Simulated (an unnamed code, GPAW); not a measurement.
**BiSb (model structure): what the settings do to the optical spectrum**

Aim: to see which settings the spectrum of BiSb (model structure) depends on. The structure is a model built here, which may or may not match a known phase. The cell is first relaxed with the unnamed code.

Calculated with GPAW 26.7.0; DFT, revPBE, plane-wave PAW (GPAW data sets), scalar-relativistic, RPA, optical limit.

Report form: the programs' logs are mostly left out.

## (1) Set-up

The cell holds 2 atoms: 1 Bi and 1 Sb. Cell: a = 4.477 Å, b = 4.477 Å, c = 26.866 Å, α = 90.0°, β = 90.0°, γ = 60.0°. All As replaced by Bi in a single layer of SbAs. Vacuum lies along c. The height across the vacuum is the one that the program set for its solve, not the one typed.

## (2) Relaxation

The structure was built or cut out here, so it is relaxed before any spectrum is computed.

This step: DFT, revPBE, plane-wave PAW, default files, scalar-relativistic, relaxation (unnamed code).

Contents of input.yaml:

```yaml
crystal:
  lattice:
    - [4.4766983149, 2.9e-09, 0.0]
    - [2.2383491549, 3.8769344672, 0.0]
    - [0.0, 0.0, 17.39222307]
  atoms:
    - { symbol: Bi, position: [0.0, 0.0, 0.45592673] }
    - { symbol: Sb, position: [0.6666666667, 0.6666666667, 0.54407327] }
  periodic: [true, true, false]
kpoints:
  mp_grid: { grid: [6, 6, 1] }
scf:
  occupations: { method: fermi_dirac, width: 0.05 }
hamiltonian:
  xc: revpbe
output:
  forces: true
  stress: true
relax:
  f_tol: 0.02
  max_steps: 50
  cell: {}
```

Command:

```sh
$ dft run input.yaml --threads 1 --pin off --max-ram 4096MiB --backend cpu --events-out ev --progress --plain --runs-dir out
```

Elapsed: 31 s, on 1 thread of Arm Neoverse V2, shared host; peak memory 0.5 GiB.

With the open boundary the program solves in a cell lengthened to 26.9 Å along the normal; volumes below are of that cell.

Relaxation path:

```tsv
step	energy less that of the first step (eV)	largest force component (eV/Å)	volume (Å³)
1	0.0000	0.5025	466.28
2	0.0350	1.1408	444.22
3	-0.0523	0.1208	450.73
4	-0.0661	0.1818	439.70
5	-0.0734	0.0539	428.54
6	-0.0736	0.0055	428.82
7*	-0.0725	0.0053	428.82
```

Relaxation steps marked * repeat the geometry before them on a plane-wave basis chosen anew for their cell, so energy and pressure can jump there. Relaxation step 2 was tried and not accepted.

The run keeps the 6 symmetry operations that it works with, so distortions that break them were not tested.

```tsv
cell as run	before	after	change
a (Å)	4.477	4.293	-4.1 %
b (Å)	4.477	4.293	-4.1 %
```

The atoms that moved most (Å, along periodic axes as changes of fractional coordinates times the final cell, across vacuum about the mean position):

```tsv
atom	dx	dy	dz	length
Bi1	0.000	0.000	-0.069	0.069
Sb2	0.000	0.000	0.069	0.069
```

The relaxed structure:

```xyz
2
Lattice="4.2931 0.0000 0.0000 2.1465 3.7179 0.0000 0.0000 0.0000 26.8661" Properties=species:S:1:pos:R:3
Bi    0.0000    0.0000    7.8610
Sb    4.2931    2.4786    9.5313
```

The relaxation ends with a largest force component of 0.0053 eV/Å.

## (3) Ground state

The self-consistent density comes first; it also tells whether there is a gap, which decides the occupations and the need for a Drude term.

This step: DFT, revPBE, plane-wave PAW (GPAW data sets), scalar-relativistic, ground state (GPAW 26.7.0).

The cell differs from the one that the last finished run ended in (c 26.866 → 17.392 Å).

Contents of gs.py:

```python
from ase import Atoms
from ase.dft.bandgap import bandgap
from gpaw import GPAW, PW, FermiDirac

atoms = Atoms(['Bi', 'Sb'],
              cell=[[4.293069897525, 0.000000002814, 0.000000000000],
                    [2.146534946325, 3.717907592886, 0.000000000000],
                    [0.000000000000, 0.000000000000, 17.392223070000]],
              scaled_positions=[[1.000000000000, 1.000000000000, 0.451981672600],
                                [0.666666666667, 0.666666666667, 0.548018327400]],
              pbc=[True, True, False])
atoms.calc = GPAW(mode=PW(500), xc='revPBE', kpts={'size': (6, 6, 1), 'gamma': True},
                  occupations=FermiDirac(0.05), maxiter=150, txt='gs.txt')
print('energy (eV)', atoms.get_potential_energy())
print('Fermi level (eV)', atoms.calc.get_fermi_level())
print('valence electrons', atoms.calc.get_number_of_electrons())
print('gap (eV)', bandgap(atoms.calc, output=None)[0])
print('direct gap (eV)', bandgap(atoms.calc, direct=True, output=None)[0])
atoms.calc.write('gs.gpw')
```

Command:

```sh
$ OMP_NUM_THREADS=1 python gs.py
```

Read-outs, printed or worked out from the files:

```
energy                 : -8.378 eV
Fermi energy           : -1.527 eV
gap on the k-mesh      : 1.004 eV
direct gap on the mesh : 1.004 eV
electrons              : 30
```

There is a gap, 1.00 eV on this mesh (points off the mesh can give less), so no carriers' term is needed.

## (4) Bands for the response

The response needs many more empty bands than the density does.

This step: DFT, revPBE, plane-wave PAW (GPAW data sets), scalar-relativistic, bands at fixed density (GPAW 26.7.0).

Contents of nscf.py:

```python
from ase.dft.bandgap import bandgap
from gpaw import GPAW, FermiDirac

calc = GPAW('gs.gpw').fixed_density(kpts={'size': (18, 18, 1), 'gamma': True}, nbands=60, convergence={'bands': 54},
                                    occupations=FermiDirac(0.001), txt='nscf.txt')
print('gap (eV)', bandgap(calc, output=None)[0])
print('direct gap (eV)', bandgap(calc, direct=True, output=None)[0])
print('top band over the Fermi level (eV)', min(calc.get_eigenvalues(kpt=k)[53] for k in range(len(calc.get_ibz_k_points()))) - calc.get_fermi_level())
calc.write('full.gpw', mode='all')
```

Command:

```sh
$ OMP_NUM_THREADS=1 python nscf.py
```

## (5) Dielectric function, RPA

Transitions between filled and empty bands, summed over the zone, give the optical response, so mesh, band count and broadening shape it.

The induced potential is part of this response.

This step: DFT, revPBE, plane-wave PAW (GPAW data sets), scalar-relativistic, RPA, optical limit (GPAW 26.7.0).

Contents of df.py:

```python
from gpaw.response.df import DielectricFunction

df = DielectricFunction('full.gpw', frequencies={'type': 'nonlinear', 'domega0': 0.03, 'omega2': 8},
                        ecut=80,
                        eta=0.1,
                        nbands=54,
                        truncation='2D',
                        txt='df.txt')
for direction in ['x', 'z']:
    df.get_polarizability(xc='RPA', direction=direction, filename=f'df_{direction}.csv')
```

Command:

```sh
$ OMP_NUM_THREADS=1 python df.py
```

Numbers from this step:

| Quantity | Value |
| --- | --- |
| static polarisability along x | 5.872 Å |
| strongest absorbance peak | 3.299 eV |
| peak absorbance | 14.43 % |

The absorbance of the free sheet, E ∥ x has structure finer than the step of the table below, so its rows give means over 0.5 eV, whole bins alone (the curve runs from 0 to 15.8 eV). Peaks (eV: height): 2.43: 11.5, 3.30: 14.4, 3.85: 11.3, 4.79: 10.3, 14.77: 3.36.

Values under the direct gap are tails of Lorentzian lines. Table of absorbance of the free sheet, E ∥ x by photon energy; means over each step:

```tsv
photon energy (eV)	absorbance of the free sheet, E ∥ x (%)
0.5	0.0876
1.0	1.20
1.5	2.62
2.0	8.01
2.5	10.2
3.0	11.0
3.5	11.2
4.0	10.3
4.5	9.15
5.0	8.19
5.5	5.51
6.0	4.47
6.5	3.98
7.0	4.07
7.5	3.29
8.0	2.92
8.5	3.00
9.0	3.04
9.5	2.24
10.0	1.97
10.5	1.91
11.0	1.78
11.5	1.53
12.0	1.54
12.5	1.62
13.0	1.49
13.5	1.43
14.0	1.65
14.5	2.21
15.0	2.42
15.5	1.46
```

## (6) Scissors of 0.5 eV

A scissors shift moves all empty bands up rigidly, as a cheap stand-in for the quasiparticle correction.

Changes to df.py since step 5:

```diff
@@ -7,4 +7,5 @@
                         truncation='2D',
+                        eshift=0.5,
                         txt='df.txt')
-for direction in ['x', 'z']:
+for direction in ['x']:
     df.get_polarizability(xc='RPA', direction=direction, filename=f'df_{direction}.csv')
```

Command:

```sh
$ OMP_NUM_THREADS=1 python df.py
```

This step gave:

* static polarisability along x: 4.892 Å
* strongest absorbance peak: 3.799 eV
* peak absorbance: 16.37 %

The absorbance of the free sheet has structure finer than the step of the table below, so its rows give means over 0.5 eV, whole bins alone (the curve runs from 0 to 15.8 eV). Peaks (eV: height): base run 2.43: 11.5, 3.30: 14.4, 3.85: 11.3, 4.79: 10.3, 14.77: 3.36; scissors of 0.5 eV 1.91: 5.04, 2.94: 13.7, 3.81: 16.4, 4.33: 12.7, 5.32: 11.5, 15.25: 3.53.

The runs together. The absorbance of the free sheet by photon energy; means over each step:

```tsv
photon energy (eV)	base run (%)	scissors of 0.5 eV (%)
0.5	0.0876	0.0268
1.0	1.20	0.189
1.5	2.62	1.80
2.0	8.01	3.50
2.5	10.2	9.82
3.0	11.0	12.1
3.5	11.2	12.7
4.0	10.3	12.7
4.5	9.15	11.6
5.0	8.19	10.2
5.5	5.51	9.12
6.0	4.47	6.12
6.5	3.98	4.95
7.0	4.07	4.34
7.5	3.29	4.39
8.0	2.92	3.55
8.5	3.00	3.13
9.0	3.04	3.21
9.5	2.24	3.23
10.0	1.97	2.38
10.5	1.91	2.10
11.0	1.78	2.03
11.5	1.53	1.89
12.0	1.54	1.62
12.5	1.62	1.63
13.0	1.49	1.72
13.5	1.43	1.57
14.0	1.65	1.51
14.5	2.21	1.73
15.0	2.42	2.31
15.5	1.46	2.56
```

The static polarisability goes from 5.87 to 4.89 Å and the strongest peak goes from 3.30 to 3.80 eV.

## (7) Local-field cutoff, 20 eV

The size of the dielectric matrix is changed.

Contents of df.py:

```python
from gpaw.response.df import DielectricFunction

df = DielectricFunction('full.gpw', frequencies={'type': 'nonlinear', 'domega0': 0.03, 'omega2': 8},
                        ecut=20,
                        eta=0.1,
                        nbands=54,
                        truncation='2D',
                        txt='df.txt')
for direction in ['z']:
    df.get_polarizability(xc='RPA', direction=direction, filename=f'df_{direction}.csv')
```

Command:

```sh
$ OMP_NUM_THREADS=1 python df.py
```

The local-field cutoff is low, so local fields may not be converged.

The Im polarisability per area has structure finer than the step of the table below, so its rows give means over 0.5 eV, whole bins alone (the curve runs from 0 to 15.8 eV). Peaks (eV: height): base run 13.51: 0.766, 15.54: 1.04; local-field cutoff, 20 eV 13.51: 0.719, 15.54: 1.02.

The runs together. Table of Im polarisability per area by photon energy; means over each step:

```tsv
photon energy (eV)	base run (Å)	local-field cutoff, 20 eV (Å)
0.5	3.9e-4	4.0e-4
1.0	9.5e-4	9.9e-4
1.5	0.00319	0.00343
2.0	0.0123	0.0134
2.5	0.0115	0.0121
3.0	0.0148	0.0158
3.5	0.0177	0.0187
4.0	0.0284	0.0299
4.5	0.0604	0.0596
5.0	0.123	0.122
5.5	0.0865	0.0868
6.0	0.0479	0.0483
6.5	0.0442	0.0463
7.0	0.0566	0.0596
7.5	0.141	0.148
8.0	0.137	0.135
8.5	0.165	0.164
9.0	0.150	0.148
9.5	0.197	0.197
10.0	0.191	0.193
10.5	0.238	0.242
11.0	0.277	0.283
11.5	0.280	0.293
12.0	0.360	0.375
12.5	0.506	0.505
13.0	0.599	0.587
13.5	0.721	0.680
14.0	0.656	0.616
14.5	0.561	0.561
15.0	0.640	0.657
15.5	0.927	0.914
```

## (8) Fewer bands

How many empty bands does the window need?

Contents of df.py:

```python
from gpaw.response.df import DielectricFunction

df = DielectricFunction('full.gpw', frequencies={'type': 'nonlinear', 'domega0': 0.03, 'omega2': 8},
                        ecut=80,
                        eta=0.1,
                        nbands=28,
                        truncation='2D',
                        txt='df.txt')
for direction in ['x']:
    df.get_polarizability(xc='RPA', direction=direction, filename=f'df_{direction}.csv')
```

Command:

```sh
$ OMP_NUM_THREADS=1 python df.py
```

Read-outs, printed or worked out from the files:

| Quantity | Value |
| --- | --- |
| static polarisability along x | 5.821 Å |
| strongest absorbance peak | 3.301 eV |
| peak absorbance | 14.15 % |

The runs together. Absorbance of the free sheet against photon energy; read off at these points:

```tsv
photon energy (eV)	base run (%)	fewer bands (%)
0.00	0	0
0.50	0.0645	0.0641
1.00	1.95	1.94
1.42	3.71	3.70
1.50	2.82	2.81
2.00	9.27	9.16
2.43	11.5	11.4
2.50	10.7	10.6
3.00	10.7	10.5
3.30	14.4	14.1
3.50	10.5	10.3
3.85	11.3	11.2
4.00	10.2	10.2
4.50	8.55	8.49
4.79	10.3	10.4
5.00	8.22	8.79
5.50	5.55	5.88
6.00	4.43	4.82
6.50	4.09	4.30
7.00	3.93	4.09
7.50	3.33	3.52
8.00	2.99	-
8.50	2.92	-
9.00	3.09	-
9.50	2.13	-
10.00	1.92	-
10.50	1.86	-
11.00	1.71	-
11.50	1.46	-
12.00	1.52	-
12.50	1.70	-
13.00	1.53	-
13.50	1.40	-
14.00	1.64	-
14.50	1.93	-
15.00	2.33	-
15.50	1.42	-
```

The static polarisability goes from 5.87 to 5.82 Å and the strongest peak stays at 3.30 eV.

## (9) Tetrahedron sum

Another way to do the sum over the zone.

Changes to df.py since step 8:

```diff
@@ -5,4 +5,5 @@
                         eta=0.1,
-                        nbands=28,
+                        nbands=54,
                         truncation='2D',
+                        integrationmode='tetrahedron integration',
                         txt='df.txt')
```

Command:

```sh
$ OMP_NUM_THREADS=1 python df.py
```

Numbers from this step:

* static polarisability along x: 6.032 Å
* strongest absorbance peak: 3.324 eV
* peak absorbance: 12.90 %

The tetrahedron sum gives smoother curves; where it departs from the point sum, at least one of the two isn't converged on this mesh.

The absorbance of the free sheet has structure finer than the step of the table below, so its rows give means over 0.5 eV, whole bins alone (the curve runs from 0 to 15.8 eV). Peaks (eV: height): base run 2.43: 11.5, 3.30: 14.4, 3.85: 11.3, 4.79: 10.3, 14.77: 3.36; tetrahedron sum 3.34: 12.9, 14.77: 3.48.

The runs together. Table of absorbance of the free sheet by photon energy; means over each step:

```tsv
photon energy (eV)	base run (%)	tetrahedron sum (%)
0.5	0.0876	0.0620
1.0	1.20	0.961
1.5	2.62	3.80
2.0	8.01	8.06
2.5	10.2	10.7
3.0	11.0	11.1
3.5	11.2	11.4
4.0	10.3	10.8
4.5	9.15	10.0
5.0	8.19	8.13
5.5	5.51	5.33
6.0	4.47	4.53
6.5	3.98	3.77
7.0	4.07	4.01
7.5	3.29	3.47
8.0	2.92	2.97
8.5	3.00	3.10
9.0	3.04	3.06
9.5	2.24	2.34
10.0	1.97	2.13
10.5	1.91	1.92
11.0	1.78	1.78
11.5	1.53	1.63
12.0	1.54	1.58
12.5	1.62	1.65
13.0	1.49	1.52
13.5	1.43	1.46
14.0	1.65	1.63
14.5	2.21	2.31
15.0	2.42	2.39
15.5	1.46	1.51
```

The static polarisability goes from 5.87 to 6.03 Å and the strongest peak goes from 3.30 to 3.32 eV.

## (10) Coarser mesh, 12×12×1

The spectrum is a sum over the zone, so the mesh is the first thing to converge.

This step: DFT, revPBE, plane-wave PAW (GPAW data sets), scalar-relativistic, bands at fixed density (GPAW 26.7.0).

Changes to nscf.py since step 4:

```diff
@@ -3,3 +3,3 @@
 
-calc = GPAW('gs.gpw').fixed_density(kpts={'size': (18, 18, 1), 'gamma': True}, nbands=60, convergence={'bands': 54},
+calc = GPAW('gs.gpw').fixed_density(kpts={'size': (12, 12, 1), 'gamma': True}, nbands=60, convergence={'bands': 54},
                                     occupations=FermiDirac(0.001), txt='nscf.txt')
```

Command:

```sh
$ OMP_NUM_THREADS=1 python nscf.py
```

## (11) Dielectric function on the coarser mesh, 12×12×1

This step: DFT, revPBE, plane-wave PAW (GPAW data sets), scalar-relativistic, RPA, optical limit (GPAW 26.7.0).

Changes to df.py since step 9:

```diff
@@ -7,3 +7,2 @@
                         truncation='2D',
-                        integrationmode='tetrahedron integration',
                         txt='df.txt')
```

Command:

```sh
$ OMP_NUM_THREADS=1 python df.py
```

Numbers from this step:

| Quantity | Value |
| --- | --- |
| static polarisability along x | 6.378 Å |

The sum runs over mesh points 0.14 Å⁻¹ apart with no interpolation, so peaks are partly noise of the mesh; over so small a direct gap single mesh points weigh heavily, so ε∞, n and their changes from run to run can be far off.

The runs together. Absorbance of the free sheet against photon energy; read off at these points:

```tsv
photon energy (eV)	base run (%)	dielectric function on the coarser mesh, 12×12×1 (%)
0.00	0	0
0.50	0.0645	0.0969
1.00	1.95	3.92
1.42	3.71	1.19
1.50	2.82	1.66
2.00	9.27	7.58
2.13	9.80	12.3
2.43	11.5	9.19
2.50	10.7	8.94
3.00	10.7	11.6
3.30	14.4	13.1
3.50	10.5	11.7
3.85	11.3	10.9
4.00	10.2	9.16
4.50	8.55	8.82
4.79	10.3	11.0
5.00	8.22	7.91
5.50	5.55	6.55
6.00	4.43	4.23
6.50	4.09	4.22
7.00	3.93	4.39
7.50	3.33	3.44
8.00	2.99	2.74
8.50	2.92	2.92
9.00	3.09	2.88
9.50	2.13	2.47
10.00	1.92	1.89
10.50	1.86	1.89
11.00	1.71	1.80
11.50	1.46	1.41
12.00	1.52	1.62
12.50	1.70	1.62
13.00	1.53	1.63
13.50	1.40	1.49
14.00	1.64	1.70
14.50	1.93	1.92
15.00	2.33	2.49
15.50	1.42	1.44
```

The static polarisability goes from 5.87 to 6.38 Å.

## (12) The ladder

Missteps, static runs and runs along another axis are left out of this table.

Results by setting:

```tsv
no.	run	static polarisability along x (Å)
1	dielectric function, RPA	5.872
2	scissors of 0.5 eV	4.892
3	fewer bands	5.821
4	tetrahedron sum	6.032
5	dielectric function on the coarser mesh, 12×12×1 (k not converged)	6.378
```

## (13) Summary of results

| Item | Value |
| --- | --- |
| static polarisability along x | 5.87 Å |
| strongest absorbance peak | 3.30 eV |
| peak absorbance | 14.4 % |

**Reading.** The static polarisability moves most in “scissors of 0.5 eV” (-17 %), “dielectric function on the coarser mesh, 12×12×1” (+9 %) and “tetrahedron sum” (+3 %). It changes by under 1 % in “fewer bands”. In the base run the highest peak of the absorbance is 14.4 % of normally incident light, at 3.30 eV (E ∥ x, up to 16 eV). Across the runs of step 12 the static polarisability along x runs from 4.89 Å (scissors of 0.5 eV) to 6.38 Å (dielectric function on the coarser mesh, 12×12×1 (k not converged)). Excitons and phonon-assisted transitions are missing; revPBE gaps are as a rule too small, which pulls the onset down and the polarisability up, while the missing spin-orbit coupling works the other way with such heavy atoms. Spin-orbit coupling is left out although heavy atoms are present. The sum runs over mesh points, so small or evenly spaced maxima can still be ripples of the mesh. The curves end at 16 eV, about where the summed bands run out. GPAW gives the polarisability directly, with the Coulomb interaction cut off across the sheet.

[Machine, clock and banner lines and Python warnings are left out of the logs.]

[Logs are printed without paths, hosts, clocks, repeated set-up lines and the standing remarks that a program may print on its own settings, such as how far it seeks lower states.]

[Hosts, paths, dates, database ids (printed as entryN), source tags and the programs' standing remarks are cut or masked in the printed files.]
